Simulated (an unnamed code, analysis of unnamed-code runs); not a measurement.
## Does the charge change how F moves in BaSnF6 (R-3)?

One jump of F in BaSnF6 (R-3) at several charges. The case: V_F hop (2.7 Å).

Program: analysis of the unnamed code runs 0.2.0. Level of theory: migration barriers of one hop by charge state from climbing-image bands, PBEsol; no image-charge correction, which largely cancels along a path. Results are calculated unless marked as measured.

**1. Set-up**

The cell holds 63 atoms: 8 Ba, 8 Sn and 47 F. Cell: a = 9.874 Å, b = 9.874 Å, c = 9.874 Å, α = 97.5°, β = 97.5°, γ = 97.5°. It derives from BaSnF6 (space group R-3). Nearest the centre at fractional (0.710, 0.606, 0.185): F51 at 1.33 Å, Sn50 at 1.47 Å, F55 at 2.36 Å, F52 at 2.57 Å, Ba49 at 2.58 Å, F39 at 2.64 Å, F40 at 3.20 Å, F54 at 3.21 Å.

As a file:

```xyz
63
Lattice="7.4210 4.2845 4.9054 -7.4210 4.2845 4.9054 0.0000 -8.5691 4.9054" Properties=species:S:1:pos:R:3 pbc="T T T"
Ba    0.0000    0.0000    0.0000
Sn    0.0000    0.0000    3.6791
F     0.3280   -1.5173    2.4463
F     1.1500    1.0427    2.4463
F     1.4780   -0.4746    4.9118
F    -1.1500   -1.0427    4.9118
F    -0.3280    1.5173    4.9118
F    -1.4780    0.4746    2.4463
Ba    0.0000   -4.2845    2.4527
Sn    0.0000   -4.2845    6.1318
F     0.3280   -5.8018    4.8990
F     1.1500   -3.2418    4.8990
F     1.4780   -4.7591    7.3646
F    -1.1500   -5.3272    7.3646
F    -0.3280   -2.7673    7.3646
F    -1.4780   -3.8100    4.8990
Ba   -3.7105    2.1423    2.4527
Sn   -3.7105    2.1423    6.1318
F    -3.3825    0.6250    4.8990
F    -2.5605    3.1850    4.8990
F    -2.2325    1.6677    7.3646
F    -4.8605    1.0996    7.3646
F    -4.0385    3.6596    7.3646
F    -5.1885    2.6168    4.8990
Ba   -3.7105   -2.1423    4.9054
Sn   -3.7105   -2.1423    8.5845
F    -3.3825   -3.6596    7.3518
F    -2.5605   -1.0996    7.3518
F    -2.2325   -2.6168    9.8173
F    -4.8605   -3.1850    9.8173
F    -4.0385   -0.6250    9.8173
F    -5.1885   -1.6677    7.3518
Ba    3.7105    2.1423    2.4527
Sn    3.7105    2.1423    6.1318
F     4.0385    0.6250    4.8990
F     4.8605    3.1850    4.8990
F     5.1885    1.6677    7.3646
F     2.5605    1.0996    7.3646
F     3.3825    3.6596    7.3646
F     2.2325    2.6168    4.8990
Ba    3.7105   -2.1423    4.9054
Sn    3.7105   -2.1423    8.5845
F     4.0385   -3.6596    7.3518
F     4.8605   -1.0996    7.3518
F     5.1885   -2.6168    9.8173
F     2.5605   -3.1850    9.8173
F     3.3825   -0.6250    9.8173
F     2.2325   -1.6677    7.3518
Ba    0.0000    4.2845    4.9054
Sn    0.0000    4.2845    8.5845
F     1.1500    5.3272    7.3518
F     1.4780    3.8100    9.8173
F    -1.1500    3.2418    9.8173
F    -0.3280    5.8018    9.8173
F    -1.4780    4.7591    7.3518
Ba    0.0000    0.0000    7.3582
Sn    0.0000    0.0000   11.0372
F     0.3280   -1.5173    9.8045
F     1.1500    1.0427    9.8045
F     1.4780   -0.4746   12.2700
F    -1.1500   -1.0427   12.2700
F    -0.3280    1.5173   12.2700
F    -1.4780    0.4746    9.8045
```

The cell's shortest repeat is 9.9 Å.

**2. The bands**

Climbing-image bands with the unnamed code at one point at (¼, ¼, ¼), on 8 threads of Arm Neoverse V1, shared host:

```
charge  moment (μB)  images  iterations              energies along the band (eV)     time
    +1            0       5           6  0.00, 0.02, 0.05, 0.06, 0.04, 0.02, 0.00  6.3 min
     0            1       5           7  0.00, 0.08, 0.31, 0.51, 0.31, 0.09, 0.00   20 min
```

**3. Barriers and rates**

Arrhenius rates with an assumed prefactor of 1e13 per second. Table of hop rate by temperature:

```
temperature (K)  charge +1 (1/s)  charge +0, moment 1 (1/s)
            200           3.3e11                       1.28
            300           1.0e12                      25341
            400           1.8e12                      3.6e6
            600           3.2e12                      5.0e8
            800           4.3e12                      6.0e9
           1000           5.0e12                     2.6e10
```

**4. Outcome**

```
barrier at charge plus 1  : 0.06 eV
barrier at charge 0, 1 μB : 0.51 eV
```

The barrier is lowest at charge +1 (0.06 eV) and highest at 0 (0.51 eV). No image-charge correction is applied. The order of the top as a saddle was not checked for all atoms, so a bent path could be lower. Keep in mind: one k-point off the zone centre stands for the whole zone; spin–orbit coupling, which can matter with heavy atoms, is left out.

[Logs are printed without paths, hosts, clocks, repeated set-up lines and the standing remarks that a program may print on its own settings, such as how far it seeks lower states.]

[Hosts, paths, dates, database ids (printed as entryN), source tags and the programs' standing remarks are cut or masked in the printed files.]
